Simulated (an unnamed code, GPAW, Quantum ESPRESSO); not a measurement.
# Simulated XPS, UPS and emission spectra of CsSnBr3, part 6 of 11

Wanted: projected DOS of CsSnBr3, weighted into photoemission and X-ray emission spectra, at several levels of theory.

unnamed code, Quantum ESPRESSO 7.5 and GPAW 26.7.0; DFT, PBEsol, plane-wave PAW, default files, scalar-relativistic (the session's first sound run).

So far. Step 4 (With LDA): At this level the gap is 0.43 eV on the path. Step 7 (Quantum ESPRESSO: self-consistent run): At this level the gap is 0.42 eV on the k-mesh of the self-consistent run, which can miss the band edges.

### Step 8. Quantum ESPRESSO: denser mesh

Level of this step: DFT, PBEsol, plane waves, ultrasoft GBRV pseudopotentials, scalar-relativistic (Quantum ESPRESSO).

The levels for the density of states are solved on the fixed potential, without another SCF cycle.

Contents of nscf.in:

```
&control
  calculation = 'nscf'
  prefix = 'pes'
  outdir = './tmp'
  pseudo_dir = './pp'
  verbosity = 'high'
/
&system
  ibrav = 0
  nat = 5
  ntyp = 3
  ecutwfc = 40.0
  ecutrho = 200.0
  occupations = 'smearing'
  nbnd = 36
  smearing = 'fd'
  degauss = 0.00147
/
&electrons
  conv_thr = 5e-09
  mixing_beta = 0.5
  electron_maxstep = 120
  diago_full_acc = .true.
/
ATOMIC_SPECIES
Cs 132.9055 cs_pbesol_v1.uspp.F.UPF
Sn 118.7100 sn_pbesol_v1.4.uspp.F.UPF
Br 79.9040 br_pbesol_v1.4.uspp.F.UPF
CELL_PARAMETERS angstrom
 5.839005610 0.000000000 0.000000000
 0.000000000 5.839005610 0.000000000
 0.000000000 0.000000000 5.839005610
ATOMIC_POSITIONS crystal
Cs 0.000000000 0.000000000 0.000000000
Sn 0.500000000 0.500000000 0.500000000
Br 0.000000000 0.500000000 0.500000000
Br 0.500000000 0.500000000 0.000000000
Br 0.500000000 0.000000000 0.500000000
K_POINTS automatic
8 8 8 0 0 0
```

Launch:

```
$ OMP_NUM_THREADS=1 mpirun -n 4 pw.x -nk 4 -in nscf.in > nscf.out
```

The program printed:

```text
[banner, memory and clock lines left out]
Program PWSCF v.7.5 starts

          URL

     Atomic positions and unit cell read from directory:
     ./tmp/pes.save/

     Message from routine setup:
     using ibrav=0 with symmetry is DISCOURAGED, use correct ibrav instead

     G-vector sticks info

     bravais-lattice index     =            0
     lattice parameter (alat)  =      11.0341  a.u.
     unit-cell volume          =    1343.4245 (a.u.)^3
     number of atoms/cell      =            5
     number of atomic types    =            3
     number of electrons       =        44.00
     number of Kohn-Sham states=           36
     kinetic-energy cutoff     =      40.0000  Ry
     charge density cutoff     =     200.0000  Ry
     Exchange-correlation= SLA  PW   PSX  PSC
                           (   1   4  10   8   0   0   0)

     celldm(1)=  11.034121  celldm(2)=   0.000000  celldm(3)=   0.000000
     celldm(4)=   0.000000  celldm(5)=   0.000000  celldm(6)=   0.000000

     crystal axes: (cart. coord. in units of alat)
               a(1) = (   1.000000   0.000000   0.000000 )
               a(2) = (   0.000000   1.000000   0.000000 )
               a(3) = (   0.000000   0.000000   1.000000 )

     reciprocal axes: (cart. coord. in units 2 pi/alat)
               b(1) = (  1.000000  0.000000  0.000000 )
               b(2) = (  0.000000  1.000000  0.000000 )
               b(3) = (  0.000000  0.000000  1.000000 )

     PseudoPot. # 1 for Cs read from file:
     ./pp/cs_pbesol_v1.uspp.F.UPF
     Pseudo is Ultrasoft + core correction, Zval =  9.0
     Generated by new atomic code, or converted to UPF format
     Using radial grid of  905 points,  6 beta functions with:
                l(1) =   0
                l(2) =   0
                l(3) =   1
                l(4) =   1
                l(5) =   2
                l(6) =   2
     Q(r) pseudized with  6 coefficients,  rinner =    1.500   1.500   1.500
                                                       1.500   1.500

     PseudoPot. # 2 for Sn read from file:
     ./pp/sn_pbesol_v1.4.uspp.F.UPF
     Pseudo is Ultrasoft + core correction, Zval = 14.0
     Generated by new atomic code, or converted to UPF format
     Using radial grid of  891 points,  6 beta functions with:
                l(1) =   0
                l(2) =   0
                l(3) =   1
                l(4) =   1
                l(5) =   2
                l(6) =   2
     Q(r) pseudized with  8 coefficients,  rinner =    1.350   1.350   1.350
                                                       1.350   1.350

     PseudoPot. # 3 for Br read from file:
     ./pp/br_pbesol_v1.4.uspp.F.UPF
     Pseudo is Ultrasoft + core correction, Zval =  7.0
     Generated by new atomic code, or converted to UPF format
     Using radial grid of  879 points,  6 beta functions with:
                l(1) =   0
                l(2) =   0
                l(3) =   1
                l(4) =   1
                l(5) =   2
                l(6) =   2
     Q(r) pseudized with  8 coefficients,  rinner =    1.200   1.200   1.200
                                                       1.200   1.200

     atomic species   valence    mass     pseudopotential
     Cs                9.00   132.90550     Cs( 1.00)
     Sn               14.00   118.71000     Sn( 1.00)
     Br                7.00    79.90400     Br( 1.00)

     48 Sym. Ops., with inversion, found

                                    s                        frac. trans.

      isym =  1     identity

 cryst.   s( 1) = (     1          0          0      )
                  (     0          1          0      )
                  (     0          0          1      )

 cart.    s( 1) = (  1.0000000  0.0000000  0.0000000 )
                  (  0.0000000  1.0000000  0.0000000 )
                  (  0.0000000  0.0000000  1.0000000 )

      isym =  2     180 deg rotation - cart. axis [0,0,1]

 cryst.   s( 2) = (    -1          0          0      )
                  (     0         -1          0      )
                  (     0          0          1      )

 cart.    s( 2) = ( -1.0000000  0.0000000  0.0000000 )
                  (  0.0000000 -1.0000000  0.0000000 )
                  (  0.0000000  0.0000000  1.0000000 )

      isym =  3     180 deg rotation - cart. axis [0,1,0]

 cryst.   s( 3) = (    -1          0          0      )
                  (     0          1          0      )
                  (     0          0         -1      )

 cart.    s( 3) = ( -1.0000000  0.0000000  0.0000000 )
                  (  0.0000000  1.0000000  0.0000000 )
                  (  0.0000000  0.0000000 -1.0000000 )

      isym =  4     180 deg rotation - cart. axis [1,0,0]

 cryst.   s( 4) = (     1          0          0      )
                  (     0         -1          0      )
                  (     0          0         -1      )

 cart.    s( 4) = (  1.0000000  0.0000000  0.0000000 )
                  (  0.0000000 -1.0000000  0.0000000 )
                  (  0.0000000  0.0000000 -1.0000000 )

      isym =  5     180 deg rotation - cart. axis [1,1,0]

 cryst.   s( 5) = (     0          1          0      )
[...]
cart.    s( 5) = (  0.0000000  1.0000000  0.0000000 )
[...]
isym =  6     180 deg rotation - cart. axis [1,-1,0]

 cryst.   s( 6) = (     0         -1          0      )
[...]
cart.    s( 6) = (  0.0000000 -1.0000000  0.0000000 )
[...]
isym =  7      90 deg rotation - cart. axis [0,0,-1]

 cryst.   s( 7) = (     0         -1          0      )
[...]
cart.    s( 7) = (  0.0000000  1.0000000  0.0000000 )
[...]
isym =  8      90 deg rotation - cart. axis [0,0,1]

 cryst.   s( 8) = (     0          1          0      )
[...]
cart.    s( 8) = (  0.0000000 -1.0000000  0.0000000 )
[...]
isym =  9     180 deg rotation - cart. axis [1,0,1]

 cryst.   s( 9) = (     0          0          1      )
[...]
cart.    s( 9) = (  0.0000000  0.0000000  1.0000000 )
[...]
isym = 10     180 deg rotation - cart. axis [-1,0,1]

 cryst.   s(10) = (     0          0         -1      )
[...]
cart.    s(10) = (  0.0000000  0.0000000 -1.0000000 )
[...]
isym = 11      90 deg rotation - cart. axis [0,1,0]

 cryst.   s(11) = (     0          0         -1      )
[...]
cart.    s(11) = (  0.0000000  0.0000000  1.0000000 )
[...]
isym = 12      90 deg rotation - cart. axis [0,-1,0]

 cryst.   s(12) = (     0          0          1      )
[...]
./tmp/pes.save/charge-density

     Starting wfcs are   34 randomized atomic wfcs +    2 random wfcs

     Band Structure Calculation
     Davidson diagonalization with overlap

     Computing kpt #:     1  of     9 on this pool
     c_bands:  1 eigenvalues not converged

     Computing kpt #:     2  of     9 on this pool
     c_bands:  2 eigenvalues not converged

     Computing kpt #:     3  of     9 on this pool
     c_bands:  1 eigenvalues not converged

     Computing kpt #:     4  of     9 on this pool

     Computing kpt #:     5  of     9 on this pool

     Computing kpt #:     6  of     9 on this pool
     c_bands:  5 eigenvalues not converged

     Computing kpt #:     7  of     9 on this pool
     c_bands:  2 eigenvalues not converged

     Computing kpt #:     8  of     9 on this pool

     Computing kpt #:     9  of     9 on this pool

     ethr =  1.14E-11,  avg # of iterations =115.9

     End of band structure calculation

          k = 0.0000 0.0000 0.0000 (  5743 PWs)   bands (ev):

   -17.7989 -17.7030 -17.7030 -17.6739 -17.6739 -17.6739 -11.1984 -10.6676
   -10.6676  -4.5728  -4.5728  -4.5728  -1.9122  -0.8301  -0.8301  -0.8301
     1.4414   1.4414   1.4414   1.5733   1.5733   1.5733   6.5554   7.6527
     7.6527   8.2836   8.2836   8.2836   9.2861   9.2861   9.2861  11.0240
    11.0240  11.0240  13.3911  13.3911

     occupation numbers
     1.0000   1.0000   1.0000   1.0000   1.0000   1.0000   1.0000   1.0000
     1.0000   1.0000   1.0000   1.0000   1.0000   1.0000   1.0000   1.0000
     1.0000   1.0000   1.0000   1.0000   1.0000   1.0000   0.0000   0.0000
     0.0000   0.0000   0.0000   0.0000   0.0000   0.0000   0.0000   0.0000
     0.0000   0.0000   0.0000   0.0000

          k = 0.0000 0.0000 0.1250 (  5730 PWs)   bands (ev):

   -17.7988 -17.7030 -17.7021 -17.6740 -17.6740 -17.6739 -11.1832 -10.6876
   -10.6673  -4.5707  -4.5707  -4.5707  -2.2150  -0.8172  -0.8172  -0.4051
     1.4193   1.4193   1.4202   1.5514   1.5514   1.5718   6.7170   7.7499
     7.7787   8.3412   8.3825   8.3825   8.7450   9.2713   9.2713  10.7954
    11.1223  11.1223  12.8671  13.2417

     occupation numbers
     1.0000   1.0000   1.0000   1.0000   1.0000   1.0000   1.0000   1.0000
     1.0000   1.0000   1.0000   1.0000   1.0000   1.0000   1.0000   1.0000
     1.0000   1.0000   1.0000   1.0000   1.0000   1.0000   0.0000   0.0000
     0.0000   0.0000   0.0000   0.0000   0.0000   0.0000   0.0000   0.0000
     0.0000   0.0000   0.0000   0.0000

          k = 0.0000 0.0000 0.2500 (  5714 PWs)   bands (ev):

[...]
11.2326  11.2326  11.8489  12.7166

     occupation numbers
[...]
0.0000   0.0000   0.0000   0.0000

          k = 0.0000 0.0000 0.3750 (  5746 PWs)   bands (ev):

[...]
10.8513  10.9691  10.9691  12.0414

     occupation numbers
[...]
0.0000   0.0000   0.0000   0.0000

          k = 0.0000 0.0000-0.5000 (  5750 PWs)   bands (ev):

[...]
10.3491  10.5520  10.5520  11.7458

     occupation numbers
[...]
0.0000   0.0000   0.0000   0.0000

          k = 0.0000 0.1250 0.1250 (  5737 PWs)   bands (ev):

[...]
11.1315  11.1786  12.5906  12.9129

     occupation numbers
[...]
0.0000   0.0000   0.0000   0.0000

          k = 0.0000 0.1250 0.2500 (  5735 PWs)   bands (ev):

[...]
11.0929  11.2598  11.8634  12.6110

     occupation numbers
[...]
0.0000   0.0000   0.0000   0.0000

          k = 0.0000 0.1250 0.3750 (  5731 PWs)   bands (ev):

[...]
10.5186  11.0192  11.1890  12.0617

     occupation numbers
[...]
0.0000   0.0000   0.0000   0.0000

          k = 0.0000 0.1250-0.5000 (  5740 PWs)   bands (ev):

[...]
occupation numbers
[...]
k = 0.0000 0.2500 0.2500 (  5752 PWs)   bands (ev):

[...]
occupation numbers
[...]
k = 0.0000 0.2500 0.3750 (  5731 PWs)   bands (ev):

[...]
occupation numbers
[...]
k = 0.0000 0.2500-0.5000 (  5758 PWs)   bands (ev):

[...]
occupation numbers
[...]
k = 0.0000 0.3750 0.3750 (  5728 PWs)   bands (ev):

[...]
occupation numbers
[...]
k = 0.0000 0.3750-0.5000 (  5736 PWs)   bands (ev):

[...]
occupation numbers
[...]
k = 0.0000-0.5000-0.5000 (  5712 PWs)   bands (ev):

[...]
occupation numbers
[...]
k = 0.1250 0.1250 0.1250 (  5743 PWs)   bands (ev):

[...]
occupation numbers
[...]
k = 0.1250 0.1250 0.2500 (  5739 PWs)   bands (ev):

[...]
k = 0.1250 0.1250 0.3750 (  5722 PWs)   bands (ev):

[...]
k = 0.1250 0.1250-0.5000 (  5730 PWs)   bands (ev):

[...]
k = 0.1250 0.2500 0.2500 (  5738 PWs)   bands (ev):

[...]
k = 0.1250 0.2500 0.3750 (  5736 PWs)   bands (ev):

[...]
k = 0.1250 0.2500-0.5000 (  5740 PWs)   bands (ev):

[...]
k = 0.1250 0.3750 0.3750 (  5747 PWs)   bands (ev):

[...]
k = 0.1250 0.3750-0.5000 (  5746 PWs)   bands (ev):

[...]
k = 0.1250-0.5000-0.5000 (  5756 PWs)   bands (ev):

[...]
k = 0.2500 0.2500 0.2500 (  5740 PWs)   bands (ev):

[...]
k = 0.2500 0.2500 0.3750 (  5758 PWs)   bands (ev):

[...]
k = 0.2500 0.2500-0.5000 (  5728 PWs)   bands (ev):

[...]
occupation numbers
[...]
k = 0.2500 0.3750 0.3750 (  5758 PWs)   bands (ev):

[...]
occupation numbers
[...]
k = 0.2500 0.3750-0.5000 (  5738 PWs)   bands (ev):

[...]
occupation numbers
[...]
k = 0.2500-0.5000-0.5000 (  5736 PWs)   bands (ev):

[...]
occupation numbers
[...]
k = 0.3750 0.3750 0.3750 (  5743 PWs)   bands (ev):

[...]
11.3922  11.3922  11.7222  11.7222

     occupation numbers
[...]
0.0000   0.0000   0.0000   0.0000

          k = 0.3750 0.3750-0.5000 (  5752 PWs)   bands (ev):

[...]
11.2734  11.5503  11.7811  11.8548

     occupation numbers
[...]
0.0000   0.0000   0.0000   0.0000

          k = 0.3750-0.5000-0.5000 (  5756 PWs)   bands (ev):

[...]
11.3337  11.6060  11.9381  11.9381

     occupation numbers
[...]
0.0000   0.0000   0.0000   0.0000

          k =-0.5000-0.5000-0.5000 (  5832 PWs)   bands (ev):

   -17.7958 -17.6936 -17.6936 -17.6743 -17.6743 -17.6743 -10.8521 -10.8521
   -10.8521  -4.6116  -4.6116  -4.6116  -4.4155   0.6659   0.6659   0.6659
     1.1368   1.1368   1.9464   1.9464   1.9464   4.4088   4.8275   4.8275
     4.8275   8.0622   8.7310   8.7310   8.7310  10.0545  10.0545  11.5682
    11.5682  11.5682  12.0686  12.0686

     occupation numbers
     1.0000   1.0000   1.0000   1.0000   1.0000   1.0000   1.0000   1.0000
     1.0000   1.0000   1.0000   1.0000   1.0000   1.0000   1.0000   1.0000
     1.0000   1.0000   1.0000   1.0000   1.0000   0.9999   0.0000   0.0000
     0.0000   0.0000   0.0000   0.0000   0.0000   0.0000   0.0000   0.0000
     0.0000   0.0000   0.0000   0.0000

     the Fermi energy is     4.6066 ev
     (compare with:     4.6074 eV, computed in scf)

     XML data file, pseudopotentials, collected wavefunctions

```

(Continued in part 7 of 11.)

[Logs are printed without paths, hosts, clocks, repeated set-up lines and the standing remarks that a program may print on its own settings, such as how far it seeks lower states.]

[Hosts, paths, dates, database ids (printed as entryN), source tags and the programs' standing remarks are cut or masked in the printed files.]

[Maps of the electrostatic potential energy from the unnamed code leave out the sawtooth potential of an applied field or a dipole correction, so their vacuum need not be flat; work functions include it.]

[Peak lists hold at most the 14 tallest peaks of each spectrum; further lines can be left out.]
